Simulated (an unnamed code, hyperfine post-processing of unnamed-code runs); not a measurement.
# Reading the 7Li spectrum of LiTiFeO4

Calculated values: DFT, PBEsol+U, plane-wave PAW, default files (PAW set soft_2), collinear spin, scalar-relativistic (unnamed code), contact and point-dipole shifts scaled to 320 K with Θ = 0 K (a pure Curie law); spin-only moments, above the ordering temperature.

```xyz
14
Lattice="7.9059 0.0000 0.0000 -0.0015 3.9906 0.0000 -1.9697 -1.9911 4.6682" Properties=species:S:1:pos:R:3 pbc="T T T"
Fe    3.7942    0.0063    0.1252
Fe    7.7472    0.0063    0.1252
Ti    1.9614   -0.1013    2.4952
Ti    5.9143   -0.1013    2.4952
O    -0.1711    0.0107    2.1978
O     3.7818    0.0107    2.1978
O     1.8129    0.0109    0.5253
O     5.7659    0.0109    0.5253
O     1.8431    2.0377    2.7293
O     5.7960    2.0377    2.7293
O     1.8257    0.0229    4.4501
O     5.7787    0.0229    4.4501
Li    1.8192    1.9913    0.3147
Li    5.7722    1.9913    0.3147
```

7Li MAS at 7.05 T (116.7 MHz), 40 kHz, 320 K; contact and dipolar shift alone, no orbital or quadrupolar part; lines under 1.5 % of the strongest are left out. Lines of the NMR spectrum (strongest = 100):

| position (ppm) | intensity |
| --- | --- |
| -3129.4 | 1.5 |
| -2786.5 | 4.3 |
| -2443.6 | 10 |
| -2100.8 | 20 |
| -1757.9 | 28 |
| -1415.0 | 33 |
| -1072.2 | 20 |
| -729.3 | 31 |
| -386.5 | 21 |
| -43.6 | 40 |
| 299.3 | 38 |
| 642.1 | 28 |
| 985.0 | 28 |
| 1327.8 | 63 |
| 1670.7 | 97 |
| 2013.6 | 100 |
| 2356.4 | 38 |
| 2699.3 | 9.0 |
| 3042.1 | 2.5 |

**Question.** Which lines are isotropic ones rather than spinning sidebands, and which Li atoms give them?

Sidebands are spaced by 343 ppm (the spinning rate over the resonance of 116.7 MHz). An isotropic line need not be the tallest: it is the area-weighted centre of its own family of sidebands, and the one that stays put when the rate is changed. Isotropic shifts: 642 ppm for atom 13 and the 1 atom equivalent to it (5 Fe through links of 87 to 89° (8) and 178° (1)), reduced anisotropy -3237 ppm.

Cost of the run (unnamed code, SCF and fields at the nuclei, PBEsol+U, spin-polarised, LiTiFeO4, 14 atoms, k-mesh 4×7×5, cutoff 420 eV): 1.7 min of wall time on 4 threads of Arm Neoverse V1, shared host.

[Logs are printed without paths, hosts, clocks, repeated set-up lines and the standing remarks that a program may print on its own settings, such as how far it seeks lower states.]

[Hosts, paths, dates, database ids (printed as entryN), source tags and the programs' standing remarks are cut or masked in the printed files.]
